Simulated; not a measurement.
# hypothetical EuSn2Ru2: parallel and opposed starts, part 2 of 2

Aim: find out whether hypothetical EuSn2Ru2 carries moments, and which collinear order costs least.

Plane-wave spin-polarised DFT; first run at PBEsol with U = 6 eV on Eu f; each input names its own settings.

So far. Step 4 (Order 1, typed as ferro +): The run ends ferromagnetic, with moments up to 6.96 μB.

## 5. Run 2 (antiferro q=(0,0,1/2) +−)

Level of this step: PBEsol with U = 6 eV on Eu f; plane-wave spin-polarised DFT, collinear, default PAW files, self-consistent single point.

Wavevectors q are in fractions of the reciprocal vectors of the first cell as typed.

Opposed moments come next; the k mesh has the same density, so that energies compare.

The cell is doubled to 10 atoms to hold this order.

The input, input.yaml:

```yaml
crystal:
  lattice:
    - [-2.24263957, 2.24263957, 5.46674765]
    - [2.24263957, -2.24263957, 5.46674765]
    - [4.48527914, 4.48527914, -10.9334953]
  atoms:
    - { symbol: Eu, position: [0.0, 0.0, 0.0], spin: 7.0 }
    - { symbol: Eu, position: [0.0, 0.0, 0.5], spin: -7.0 }
    - { symbol: Sn, position: [0.63358831, 0.63358831, 0.0] }
    - { symbol: Sn, position: [0.63358831, 0.63358831, 0.5] }
    - { symbol: Sn, position: [0.36641169, 0.36641169, 0.0] }
    - { symbol: Sn, position: [0.36641169, 0.36641169, 0.5] }
    - { symbol: Ru, position: [0.25, 0.75, 0.25] }
    - { symbol: Ru, position: [0.25, 0.75, 0.75] }
    - { symbol: Ru, position: [0.75, 0.25, 0.25] }
    - { symbol: Ru, position: [0.75, 0.25, 0.75] }
magnetization:
  spin_polarized: true
kpoints:
  mp_grid: { grid: [12, 12, 6] }
hamiltonian:
  xc: pbesol
  hubbard: { sites: [{ species: Eu, l: f, u_eff: 6.0 }] }
scf:
  occupations: { method: fermi_dirac, width: 0.1 }
checkpoint:
  write: ground.run
  compress: false
  write_wavefunctions: false
  write_every: 100000
output:
  write_density: true
  write_potential: true
  elf: true
  volumetric_format: npy
```

On the command line:

```sh
> dft run input.yaml --threads 2 --pin off --max-ram 5120MiB --backend cpu --events-out ev --progress --plain --runs-dir out
```

Numbers of over 12 decimals in the logs are rounded to 6 here.

What it wrote:

```text
[...]
Crystal: 10 atoms, lattice volume = 219.957 Å³
Basis set: ecut = 420 eV, 4293 PW (Γ)
Bands: 101, of which v1, the nominal top of the filled ones, is band 77 counted from 1 (76 counted from 0)
Symmetry: 8 space group operations
[...]
k-points: 154 of 864
[...]
Starting moments: Σ|m| = 14 μB on 2 of 10 sites
Starting magnetic order: antiferromagnet; a translation exchanges its spin sublattices: spin-degenerate at every k-point
[...]
SCF iter   1: F=—  HF=-64393.600281 eV  |F-HF|=—  |Δ(HF+E_count)|=         —  Δρ=3.80e-2 (↑3.80e-2 ↓3.80e-2)  dr2=8.24e0  dr2_m=1.03e0  M=0.000 μB ∫|m|=13.904 μB  β_m=0.30  ethr=3.10e-3  ⟨swp⟩=6.0  Hψ=58137  notcnv=0  defer=58
[...]
SCF iter  12: F=-64395.565967 eV  HF=-64395.565967 eV  |F-HF|=5.36e-8  |Δ(HF+E_count)|=   1.30e-7  Δρ=3.62e-6 (↑3.62e-6 ↓3.62e-6)  dr2=5.38e-8  dr2_m=1.29e-8  M=0.000 μB ∫|m|=14.336 μB  ethr=6.49e-11  ⟨swp⟩=13.8  Hψ=88437  notcnv=0
SCF 1 converged in 12 iterations: F = -64395.565967 eV  dr2 = 5.38e-8
[...]
SCF converged after 12 iterations
Magnetization: 0.0000 μB (77.0000 up, 77.0000 down)
Absolute magnetization: 14.3397 μB (∫|ρ↑−ρ↓|, with the PAW one-centre terms)
[...]
Per-site moments (μB) at R_I (Å): [(6.951396, 1.440339), (-6.951396, 1.440339), (-0.0014456, 1.063692), (0.0014456, 1.063692), (-0.0014456, 1.063692), (0.0014456, 1.063692), (1.5567287044956305e-16, 1.063692), (-3.306045393896917e-16, 1.063692), (-3.581539644326747e-16, 1.063692), (3.280089295523567e-16, 1.063692)]
Free energy (F): -64395.565967 eV
[...]
Internal energy: -64395.340961 eV  (E = F + TS)
E sigma→0 (E₀):  -64395.453464 eV
Entropy (-TS):   -0.225006 eV (-22.501 meV/atom)
Fermi energy:    13.970921 eV
[...]
--- Band table (eV; the first three rows and the last of 308) ---
  k-point 0 ↑: bands = [... 73 lower, 13.7793, 13.8357, 13.8539, 13.9011, 13.9798, 14.0878, 14.1496, 14.8987, ... 20 higher]
  k-point 1 ↑: bands = [... 73 lower, 13.7338, 13.8076, 13.8305, 13.8504, 13.8869, 14.1096, 14.1743, 14.8386, ... 20 higher]
  k-point 2 ↑: bands = [... 73 lower, 13.4907, 13.6472, 13.6493, 13.6781, 13.8100, 14.0157, 14.4607, 14.7498, ... 20 higher]
  k-point 153 ↓: bands = [... 73 lower, 13.3268, 13.3414, 13.5932, 13.6247, 15.3437, 15.3645, 15.6343, 15.7810, ... 20 higher]
Occupation matrices written to <dir>
```

Elapsed: 3.6 min, on 2 threads of Arm Neoverse V2, shared host; peak memory 4.1 GiB; 7.2 min of CPU time.

Site moment by atom:

| atom | site moment (μB) |
| --- | --- |
| Eu1 | 6.95 |
| Eu2 | -6.95 |
| Sn3 | 0.00 |
| Sn4 | 0.00 |
| Sn5 | 0.00 |
| Sn6 | 0.00 |
| Ru7 | 0.00 |
| Ru8 | 0.00 |
| Ru9 | 0.00 |
| Ru10 | 0.00 |

The run ends antiferromagnetic, with moments up to 6.95 μB, 0.814 meV an atom above the first run in free energy.

## 6. Run 3 (antiferro q=(1/2,1/2,1/2) +−)

The cell is doubled to 10 atoms to hold this order.

This run holds the same structure in another cell (a 6.320 → 12.640 Å, b 6.320 → 10.933 Å, c 12.640 → 4.485 Å, α 138.4 → 90.0°, β 138.4 → 69.2°, γ 60.2 → 30.1°).

input.yaml, the sections that differ from step 5:

```yaml
crystal:
  lattice:
    - [-4.48527914, 4.48527914, 10.9334953]
    - [0.0, 0.0, 10.9334953]
    - [0.0, 4.48527914, 0.0]
  atoms:
    - { symbol: Eu, position: [0.0, 0.0, 0.0], spin: 7.0 }
    - { symbol: Eu, position: [0.5, 0.0, 0.0], spin: -7.0 }
    - { symbol: Sn, position: [0.0, 0.63358831, 0.0] }
    - { symbol: Sn, position: [0.5, 0.63358831, 0.0] }
    - { symbol: Sn, position: [0.0, 0.36641169, 0.0] }
    - { symbol: Sn, position: [0.5, 0.36641169, 0.0] }
    - { symbol: Ru, position: [0.5, 0.75, 0.5] }
    - { symbol: Ru, position: [0.0, 0.75, 0.5] }
    - { symbol: Ru, position: [0.0, 0.25, 0.5] }
    - { symbol: Ru, position: [0.5, 0.25, 0.5] }
kpoints:
  mp_grid: { grid: [6, 12, 12] }
# magnetization, hamiltonian, scf, checkpoint: as in step 5
# output: removed
```

What it wrote:

```text
Eu: projections on atomic orbitals take those of the free atom [Kr 4d10] 4f7 5s2 5p6 5d0 6s2, of charge +0.00 (hamiltonian.pseudopotentials.projection_atoms); the dataset's partial waves leave at most 1.0e-3 of an orbital's norm unspanned inside its sphere
Sn: projections on atomic orbitals take those of the free atom [Kr] 4d10 5s2 5p2, of charge +0.00 (hamiltonian.pseudopotentials.projection_atoms); the dataset's partial waves leave at most 5.0e-6 of an orbital's norm unspanned inside its sphere
[...]
SCF iter   7: F=—  HF=-64395.559357 eV  |F-HF|=—  |Δ(HF+E_count)|=   1.82e-2  Δρ=8.29e-4 (↑8.28e-4 ↓8.29e-4)  dr2=9.82e-3  dr2_m=3.88e-4  M=-0.000 μB ∫|m|=14.310 μB  β_m=0.87  ethr=1.71e-5  ⟨swp⟩=2.0  Hψ=34692  notcnv=0
SCF iter   8: F=—  HF=-64395.559544 eV  |F-HF|=—  |Δ(HF+E_count)|=   1.87e-4  Δρ=4.81e-4 (↑4.81e-4 ↓4.77e-4)  dr2=2.00e-3  dr2_m=2.15e-4  M=-0.000 μB ∫|m|=14.311 μB  β_m=0.89  ethr=6.38e-6  ⟨swp⟩=2.0  Hψ=25851  notcnv=0
SCF iter   9: F=—  HF=-64395.560793 eV  |F-HF|=—  |Δ(HF+E_count)|=   1.25e-3  Δρ=3.76e-4 (↑3.67e-4 ↓3.76e-4)  dr2=8.42e-4  dr2_m=1.42e-4  M=0.000 μB ∫|m|=14.305 μB  β_m=0.90  ethr=1.30e-6  ⟨swp⟩=2.1  Hψ=35336  notcnv=0
```

It took 4.4 min on 2 threads; peak memory 3.6 GiB.

Residual by cycle:

cycle, log10 residual and a bar from the least value:
```
        1        1.4 ##############################
        2        0.4 #######################
        3        0.1 #####################
        4       -0.4 ##################
        5       -1.1 #############
        6       -1.6 ##########
        7       -2.0 #######
        8       -2.7 ###
        9       -3.1
```

The run was cut off at its time limit.

After 9 cycles the residual stands at 8.4e-4.

## 7. Order 4, typed as antiferro q=(0,1/2,0) +−

The cell is doubled to 10 atoms to hold this order.

This run holds the same structure in another cell (b 6.320 → 12.640 Å, c 12.640 → 6.320 Å).

input.yaml, the sections that differ from step 6:

```yaml
crystal:
  lattice:
    - [-2.24263957, 2.24263957, 5.46674765]
    - [4.48527914, -4.48527914, 10.9334953]
    - [2.24263957, 2.24263957, -5.46674765]
  atoms:
    - { symbol: Eu, position: [0.0, 0.0, 0.0], spin: 7.0 }
    - { symbol: Eu, position: [0.0, 0.5, 0.0], spin: -7.0 }
    - { symbol: Sn, position: [0.63358831, 0.316794155, 0.0] }
    - { symbol: Sn, position: [0.63358831, 0.816794155, 0.0] }
    - { symbol: Sn, position: [0.36641169, 0.183205845, 0.0] }
    - { symbol: Sn, position: [0.36641169, 0.683205845, 0.0] }
    - { symbol: Ru, position: [0.25, 0.375, 0.5] }
    - { symbol: Ru, position: [0.25, 0.875, 0.5] }
    - { symbol: Ru, position: [0.75, 0.125, 0.5] }
    - { symbol: Ru, position: [0.75, 0.625, 0.5] }
kpoints:
  mp_grid: { grid: [12, 6, 12] }
# magnetization, hamiltonian, scf, checkpoint: as in step 6
```

What it wrote:

```text
Eu: projections on atomic orbitals take those of the free atom [Kr 4d10] 4f7 5s2 5p6 5d0 6s2, of charge +0.00 (hamiltonian.pseudopotentials.projection_atoms); the dataset's partial waves leave at most 1.0e-3 of an orbital's norm unspanned inside its sphere
Sn: projections on atomic orbitals take those of the free atom [Kr] 4d10 5s2 5p2, of charge +0.00 (hamiltonian.pseudopotentials.projection_atoms); the dataset's partial waves leave at most 5.0e-6 of an orbital's norm unspanned inside its sphere
[...]
with nothing else changed it takes a maximum of at least 5.33 GiB, with nothing to spare, and 5.86 GiB leaves up to a tenth: --max-ram 5.86GiB where that set the maximum, else more of the term that did, and with no share typed, where 5.86 GiB is over 0.88 of the host's memory or its container's limit, a share of 0.88 or more that holds the maximum too (--max-ram-frac F), where one does; The budget is ten elevenths of [...]
```

Elapsed: 19 s, on 2 threads; peak memory 2.1 GiB.

The run ended with an error.

The program's message: “Error: memory limit exceeded: the `cold-start seed` phase needs 5.32 GiB against the run's memory maximum of 5.00 GiB; largest carriers: wavefunctions 3.13 GiB, hubbard atomic tables 1.71 GiB, unmodel …”

The program's reason: memory limit exceeded: the `cold-start seed` phase needs 5.32 GiB against the run's memory maximum of 5.00 GiB.

## 8. Energies of the orders

Lowest of the starts tried; no proof of the ground state. Ranking, by row:

| typed order | final state | order kept | energy over the lowest (meV an atom) | energy (meV a magnetic atom) | largest moment (μB) | net moment (μB a cell) | atoms |
| --- | --- | --- | --- | --- | --- | --- | --- |
| ferro + | ferromagnetic | yes | 0 | 0 | 6.961 | 7.084 | 5 |
| antiferro q=(0,0,1/2) +- | antiferromagnetic | yes | 0.814 | 4.068 | 6.951 | 0 | 10 |

## 9. Results

```json
{
 "lowest state found": "ferromagnetic (typed ferro +)",
 "largest site moment in that state": "6.96 μB",
 "net moment a cell in that state": "7.08 μB",
 "next state": "antiferromagnetic, 4.07 meV a magnetic atom higher"
}
```

In words: Of the runs that finished, the ferromagnetic state from the start «ferro +» lies lowest, with moments up to 6.96 μB, 4.1 meV a magnetic atom below the next, an antiferromagnetic state. The moments on Eu change by no more than 1 % between the orders, so they keep their size. Not in the ranking, since the run did not finish: «antiferro q=(1/2,1/2,1/2) +−» and «antiferro q=(0,1/2,0) +−». Over both relaxations the volume changed by +9.9 %. The shortest Eu–Eu distance went from 4.39 to 4.49 Å.

What this leaves open: Only free energies at a smearing of 0.1 eV are compared; with states at the Fermi level the differences shift at zero width. Only the starts of this study were tried, which is no proof of the ground state: further patterns and wavevectors are not in the ranking. The 4f shell is half filled, so it carries no orbital moment to first order.

[Logs and program files are shortened in this print: banners, set-up blocks, solver, clock and traceback lines can be left out without a mark of their own.]

[Logs are printed without paths, hosts, clocks, repeated set-up lines and the standing remarks that a program may print on its own settings, such as how far it seeks lower states.]

[Hosts, paths, dates, database ids (printed as entryN), source tags and the programs' standing remarks are cut or masked in the printed files.]

[Where a cell is said to come from a database of computed structures, the database is the Materials Project.]
